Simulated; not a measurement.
# Formation energy and levels of the substitutional impurity C_O in SiO2 (P3_121), part 2 of 2

Charge states of C_O in SiO2 (P3_121), set against the band edges. Model: a cell of 72 host atoms with 1 O taken out and 1 C put in.

Place-levels on r2SCAN runs: charge-transition levels and formation energies with image-charge correction and potential alignment at the atomic sites; PAW set soft_1.

So far: Set-up; The runs of each charge state.

### 3. place-levels, r2SCAN

A charged cell interacts with its images and the background, and its potential has another zero than the host's. place-levels removes the first by a point-charge model, screened by the static dielectric constant since the ions have relaxed around the charge, and the second by comparing potentials at atoms far from the defect.

The host is a run of the defect-free crystal in the same cutoffs, grids and k-points, so that basis and sampling errors cancel in part in the differences. The host is run in a cell of 9 atoms on a matching mesh. Its band edges are searched through the zone by a band path, so the gap is smaller than, or equal to, that on the mesh. Chemical potentials are energies per atom of O (O2 molecule) and C (diamond), run with the same functional and cutoff. Carbon is taken as diamond, which semilocal functionals can put about 0.1 eV an atom over graphite.

File levels.point.yaml:

```yaml
host:
  run: host.point.run
states: [qm2.point.run, qm1_M1.point.run, q0.point.run, q0_M2.point.run, qp1_M1.point.run, qp1_M3.point.run]
geometry_from:
  qm2.point.run: qm2.relax.run
  qm1_M1.point.run: qm1_M1.relax.run
  q0.point.run: q0.relax.run
  q0_M2.point.run: q0_M2.relax.run
  qp1_M1.point.run: qp1_M1.relax.run
  qp1_M3.point.run: qp1_M3.relax.run
  host.point.run: host.relax.run
chemical_potentials:
  O:
    energy: -565.989614
    dataset: <sha256 of the dataset>
  C:
    energy: -251.553391
    dataset: "<sha256 of the dataset>"
epsilon: [2.49, 2.49, 2.52]
static_epsilon: [4.64, 4.64, 4.86]
vertical:
  - { from: qm2.point.run, to: qm2.point_neutral.run }
  - { from: qm1_M1.point.run, to: qm1_M1.point_neutral.run }
  - { from: qp1_M1.point.run, to: qp1_M1.point_neutral.run }
  - { from: qp1_M3.point.run, to: qp1_M3.point_neutral.run }
```

On the command line:

```sh
dft place-levels levels.point.yaml -- --threads 4 --pin off --max-ram 15073MiB
```

Log:

```text
[... repeated set-up lines and file paths are left out, and long positions are rounded to six places ...]
(+1/0) 0.657 eV above the valence edge, 5.945 eV under the conduction edge
(0/-1) 4.206 eV above the valence edge, 2.396 eV under the conduction edge
(-1/-2) 5.957 eV above the valence edge, 0.644 eV under the conduction edge
formation energy of charge +1: +7.435 eV with the Fermi level at the valence edge
formation energy of charge 0: +8.092 eV with the Fermi level at the valence edge
formation energy of charge -1: +12.298 eV with the Fermi level at the valence edge
formation energy of charge -2: +18.256 eV with the Fermi level at the valence edge
vertical -2 to 0: no energy, since no alignment is typed
  the change from vertical[0].from (qm2.point.run) to vertical[0].to (qm2.point_neutral.run): by its potential at epsilon [2.49, 2.49, 2.52] it stands at 0.289 0.459 0.538, with an rms radius of about 1.9 Å (0.8 1.2 1.2 Å across the planes of the cell's [...]
vertical -1 to 0: no energy, since no alignment is typed
  the change from vertical[1].from (qm1_M1.point.run) to vertical[1].to (qm1_M1.point_neutral.run): by its potential at epsilon [2.49, 2.49, 2.52] it stands at 0.287 0.443 0.553, with an rms radius of about 1.5 Å (0.4 1.1 1.0 Å across the planes of the cell's [...]
vertical +1 to 0: no energy, since no alignment is typed
  the change from vertical[2].from (qp1_M1.point.run) to vertical[2].to (qp1_M1.point_neutral.run): by its potential at epsilon [2.49, 2.49, 2.52] it stands at 0.284 0.434 0.566, with an rms radius of about 1.5 Å (0.5 1.2 0.9 Å across the planes of the cell's [...]
vertical +1 to 0: no energy, since no alignment is typed
  the change from vertical[3].from (qp1_M3.point.run) to vertical[3].to (qp1_M3.point_neutral.run): by its potential at epsilon [2.49, 2.49, 2.52] it stands at 0.300 0.453 0.554, with an rms radius of about 2.3 Å (0.8 1.7 1.3 Å across the planes of the cell's [...]
  edges by r2scan, gap 6.602 eV; the host is sampled to repeats of 19.68 Å
  the defect's cells are sampled to repeats of 19.68 Å, like sampling
  charge +1: -42402.5417 eV with its correction of +0.422 eV, at epsilon [4.64, 4.64, 4.86], aligned at sites: -0.0261 eV, mean over 36 atomic sites at or beyond 4.92 Å from the defect at [0.2934, 0.4279, 0.5590], with -0.002281 for the charge's moments and [...]
  charge 0: +0.000 eV for its dipole among its images, +0.000 omitted
  charge -1: -42393.6582 eV with its correction of +0.388 eV, at epsilon [4.64, 4.64, 4.86], aligned at sites: +0.0603 eV, mean over 36 atomic sites at or beyond 4.92 Å from the defect at [0.2934, 0.4279, 0.5590], with +0.002767 for the charge's moments and [...]
  charge -2: -42385.6907 eV with its correction of +1.543 eV, at epsilon [4.64, 4.64, 4.86], aligned at sites: +0.1247 eV, mean over 36 atomic sites at or beyond 4.92 Å from the defect at [0.2934, 0.4279, 0.5590], with +0.000000 for the charge's moments and [...]
  charge +1: states[5] (qp1_M3.point.run) stands 0.840 eV higher, with a moment of 3.00 μB against 1.00
  charge 0: states[2] (q0.point.run) stands 1.237 eV higher, with a moment of 0.00 μB against 2.00
  of states[4] (qp1_M1.point.run): its displacements don't fall off away from the defect: farther atoms stand 0.031 Å off the host's places. [...]
  of states[3] (q0_M2.point.run): its displacements don't fall off away from the defect: farther atoms stand 0.027 Å off the host's places. [...]
  of states[1] (qm1_M1.point.run): its displacements don't fall off away from the defect: farther atoms stand 0.028 Å off the host's places. [...]
  of states[0] (qm2.point.run): it parts from the run that its charge is read beside by 2 carriers, of which the mean alone is read, by its potential at epsilon [2.49, 2.49, 2.52], taken for that of held ions (one typed too small widens it): that is narrow, [...]
  of states[5] (qp1_M3.point.run): it parts from the run at its places by a charge that spreads by about 1.7 Å along one vector (1.5 Å or more is wide), by its potential at epsilon [2.49, 2.49, 2.52], taken for that of held ions (one typed too small widens [...]
  of states[2] (q0.point.run): its displacements don't fall off away from the defect: farther atoms stand 0.033 Å off the host's places. [...]
  of vertical[0].from (qm2.point.run): its displacements don't fall off away from the defect: farther atoms stand 0.065 Å off the host's places. [...]
  of vertical[0].to (qm2.point_neutral.run): its displacements don't fall off away from the defect: farther atoms stand 0.065 Å off the host's places. [...]
  of vertical[1].from (qm1_M1.point.run): its displacements don't fall off away from the defect: farther atoms stand 0.028 Å off the host's places. [...]
  of vertical[1].to (qm1_M1.point_neutral.run): its displacements don't fall off away from the defect: farther atoms stand 0.028 Å off the host's places. [...]
  of vertical[2].from (qp1_M1.point.run): its displacements don't fall off away from the defect: farther atoms stand 0.031 Å off the host's places. [...]
  of vertical[2].to (qp1_M1.point_neutral.run): its displacements don't fall off away from the defect: farther atoms stand 0.031 Å off the host's places. [...]
  of vertical[3].from (qp1_M3.point.run): its displacements don't fall off away from the defect: farther atoms stand 0.02 Å off the host's places. [...]
  of vertical[3].to (qp1_M3.point_neutral.run): its displacements don't fall off away from the defect: farther atoms stand 0.02 Å off the host's places. [...]
```

It took 0.67 s on 4 threads of Arm Neoverse V1, shared host.

Levels between the charges placed, in eV above the valence top:

```
        gap (eV)  (+1/0)  (0/−1)  (−1/−2)
r2SCAN      6.60    0.66    4.21     5.96
```

Corrections by state:

```
charge  moment (μB)  image terms and alignment (eV)  band filling (eV)                               ε used  over the lowest of its charge, as the program ranks them, band filling apart (eV)
    +1          1.0                           0.422                  -  principal values (4.64, 4.64, 4.86)                                                                              0.000
     0          2.0                           0.000                  -                                    -                                                                              0.000
    −1          1.0                           0.388                  -  principal values (4.64, 4.64, 4.86)                                                                              0.000
    −2          0.0                           1.543                  -  principal values (4.64, 4.64, 4.86)                                                                              0.000
    +1          3.0                           0.396                  -  principal values (4.64, 4.64, 4.86)                                                                              0.840
     0          0.0                           0.000                  -                                    -                                                                              1.237
```

The charged structures listed were also run neutral, and place-levels reads from each pair, by the potential or the spins, how wide the charge is by which they differ; that can be the carrier of either run.

```
charge  rms radius (Å)  spread where it is widest against the cell (Å)  wide from (Å)  reading
    +1             1.5                                            1.16           1.48   narrow
    −1             1.5                                            1.05           1.48   narrow
    −2             1.9                                            1.22           1.48   narrow
```

The neutral runs of these pairs need not share the spin of the lowest neutral state, and very wide values only mean spread over the cell.

From the program's caveats on the states, each cut to its opening words:

- charge +1 (1 μB): its displacements don't fall off away from the defect: farther atoms stand 0.031 Å off the host's places
- charge +1 (1 μB), 0 (2 μB), −1 (1 μB), +1 (3 μB): flagged: stability check not made
- charge 0 (2 μB): its displacements don't fall off away from the defect: farther atoms stand 0.027 Å off the host's places
- charge −1 (1 μB): its displacements don't fall off away from the defect: farther atoms stand 0.028 Å off the host's places
- charge −2: it parts from the run that its charge is read beside by 2 carriers, of which the mean alone is read, by its potential at epsilon [2.49, 2.49, 2.52], taken for [...]
- charge −2: its displacements don't fall off away from the defect: farther atoms stand 0.065 Å off the host's places
- charge +1 (3 μB): it parts from the run at its places by a charge that spreads by about 1.7 Å along one vector (1.5 Å or more is wide), by its potential at epsilon [2.49, 2.49, [...]
- charge +1 (3 μB): its displacements don't fall off away from the defect: farther atoms stand 0.02 Å off the host's places
- charge +1 (3 μB): its moments are held at its close (magnetization.spin_locking), by a field of 0.020 eV a Bohr magneton, and its energy and levels are of the state that this [...]
- charge 0: its displacements don't fall off away from the defect: farther atoms stand 0.033 Å off the host's places

The host's formation energy from the elements is -3.018 eV per atom; it sets how far the chemical potentials can move.

Limit set by the element alone; other compounds of these elements are not counted. Chemical potentials from the elements' reference states: O 0.00 eV, Si -9.06 eV, C 0.00 eV. Formation energy by charge state (O-rich; gap 6.60 eV):

```
charge  at valence top (eV)  at conduction bottom (eV)  correction included (eV)
    +1                 7.44                      14.04                      0.42
     0                 8.09                       8.09                      0.00
    −1                12.30                       5.70                      0.39
    −2                18.26                       5.05                      1.54
```

Fermi level (eV), lowest formation energy (eV) and a bar from the least value:
```
     0.00       7.44 ########################
     0.60       8.03 #############################
     1.20       8.09 ##############################
     1.80       8.09 ##############################
     2.40       8.09 ##############################
     3.00       8.09 ##############################
     3.60       8.09 ##############################
     4.20       8.09 ##############################
     4.80       7.50 ########################
     5.40       6.90 ##################
     6.00       6.25 ############
     6.60       5.05
```

Limit set by the element alone; other compounds of these elements are not counted. Chemical potentials from the elements' reference states: Si 0.00 eV, O -4.53 eV, C 0.00 eV. Formation energy by charge state (Si-rich; gap 6.60 eV):

```
charge  at valence top (eV)  at conduction bottom (eV)  correction included (eV)
    +1                 2.91                       9.51                      0.42
     0                 3.56                       3.56                      0.00
    −1                 7.77                       1.17                      0.39
    −2                13.73                       0.52                      1.54
```

| Fermi level (eV) | lowest formation energy (eV) |
| --- | --- |
| 0.00 | 2.91 |
| 0.60 | 3.51 |
| 1.20 | 3.56 |
| 1.80 | 3.56 |
| 2.40 | 3.56 |
| 3.00 | 3.56 |
| 3.60 | 3.56 |
| 4.20 | 3.56 |
| 4.80 | 2.97 |
| 5.40 | 2.37 |
| 6.00 | 1.72 |
| 6.60 | 0.52 |

### 4. The same at the relaxations' own k-points

The relaxations' own energies give the levels at their sampling, for comparison.

File levels.relax_mesh.yaml:

```yaml
host:
  run: host.relax.run
states: [qm2.relax.run, qm1_M1.relax.run, q0.relax.run, q0_M2.relax.run, qp1_M1.relax.run, qp1_M3.relax.run]
chemical_potentials:
  O:
    energy: -565.989614
    dataset: <sha256 of the dataset>
  C:
    energy: -251.553391
    dataset: "<sha256 of the dataset>"
```

On the command line:

```sh
dft place-levels levels.relax_mesh.yaml -- --threads 4 --pin off --max-ram 15073MiB
```

Log:

```text
(+1/0) 0.657 eV above the valence edge, 5.945 eV under the conduction edge
(0/-1) 4.205 eV above the valence edge, 2.396 eV under the conduction edge
(-1/-2) 5.955 eV above the valence edge, 0.646 eV under the conduction edge
formation energy of charge +1: +7.436 eV with the Fermi level at the valence edge
formation energy of charge 0: +8.093 eV with the Fermi level at the valence edge
formation energy of charge -1: +12.298 eV with the Fermi level at the valence edge
formation energy of charge -2: +18.254 eV with the Fermi level at the valence edge
  edges by r2scan, gap 6.602 eV; the host is sampled to repeats of 14.64 Å
[... the lines on each state left out ...]
```

Run time: 0.2 s. Hardware: 4 threads.

Levels between neighbouring charges, in eV above the valence top:

```
                        gap (eV)  (+1/0)  (0/−1)  (−1/−2)
one point at (¼, ¼, ¼)      6.60    0.66    4.21     5.96
  a 2×2×2 shifted mesh      6.60    0.66    4.21     5.96
```

Going from one point at (¼, ¼, ¼) to a 2×2×2 shifted mesh moves the levels that carry no band-filling term by up to 0.00 eV and formation energies against the elements by up to 0.00 eV.

### 5. What came out

```yaml
gap_of_the_host: 6.60 eV (r2SCAN)
level_plus_1_over_0: 0.66 eV above the valence top
level_0_minus_1: 4.21 eV above the valence top
level_minus_1_minus_2: 5.96 eV above the valence top
lowest_of_the_charges_placed_just_above_the_valence_top_0p02_ev: +1
lowest_of_the_charges_placed_just_below_the_conduction_bottom_0p02_ev: −2
lowest_formation_energy_at_mid_gap_of_the_charges_run_o_rich: 8.09 eV
lowest_formation_energy_at_mid_gap_of_the_charges_run_si_rich: 3.56 eV
```

Of the charges placed (−2, −1, 0 and +1), the lowest changes at 0.66 eV (+1/0), 4.21 eV (0/−1) and 5.96 eV (−1/−2) above the valence top, in a gap of 6.60 eV. (−1/−2) lies nearer to a band edge than the share of the finite-size correction in it (1.15 eV), and that correction holds for a localised charge alone. Charges above +1 and below −2 were not placed, so these runs say nothing of levels that involve them. States placed: +1 at 1 μB and 3 μB; 0 at 2 μB and 0 μB; −1 at 1 μB; −2 at 0 μB. Other spin states or structures, where not listed, weren't placed. Corrections reach 1.5 eV, so the cell is small for these charges and their levels are rough. C is taken at its element; compounds, which aren't counted here, bound the chemical potentials and would shift these formation energies. Going from one point at (¼, ¼, ¼) to a 2×2×2 shifted mesh moves the levels that carry no band-filling term by up to 0.00 eV and formation energies against the elements by up to 0.00 eV. What this leaves open: r2SCAN makes the gap too small and tends to spread out bound carriers; where a gas molecule sets a chemical potential or the host's formation energy, its binding is uncorrected.

[Logs are printed without paths, hosts, clocks, repeated set-up lines and the standing remarks that a program may print on its own settings, such as how far it seeks lower states.]

[Hosts, paths, dates, database ids (printed as entryN), source tags and the programs' standing remarks are cut or masked in the printed files.]

[Where a table of states has a column of steps, it counts the stored structures, which are thinned; the runs took as many ionic steps or more.]

[A defect's name tells the site on which it was built; relaxed atoms can leave that site.]

[For some hosts the program warned that the k-mesh of the response run may be too coarse for force constants and the static dielectric constant; such warnings are not shown here.]
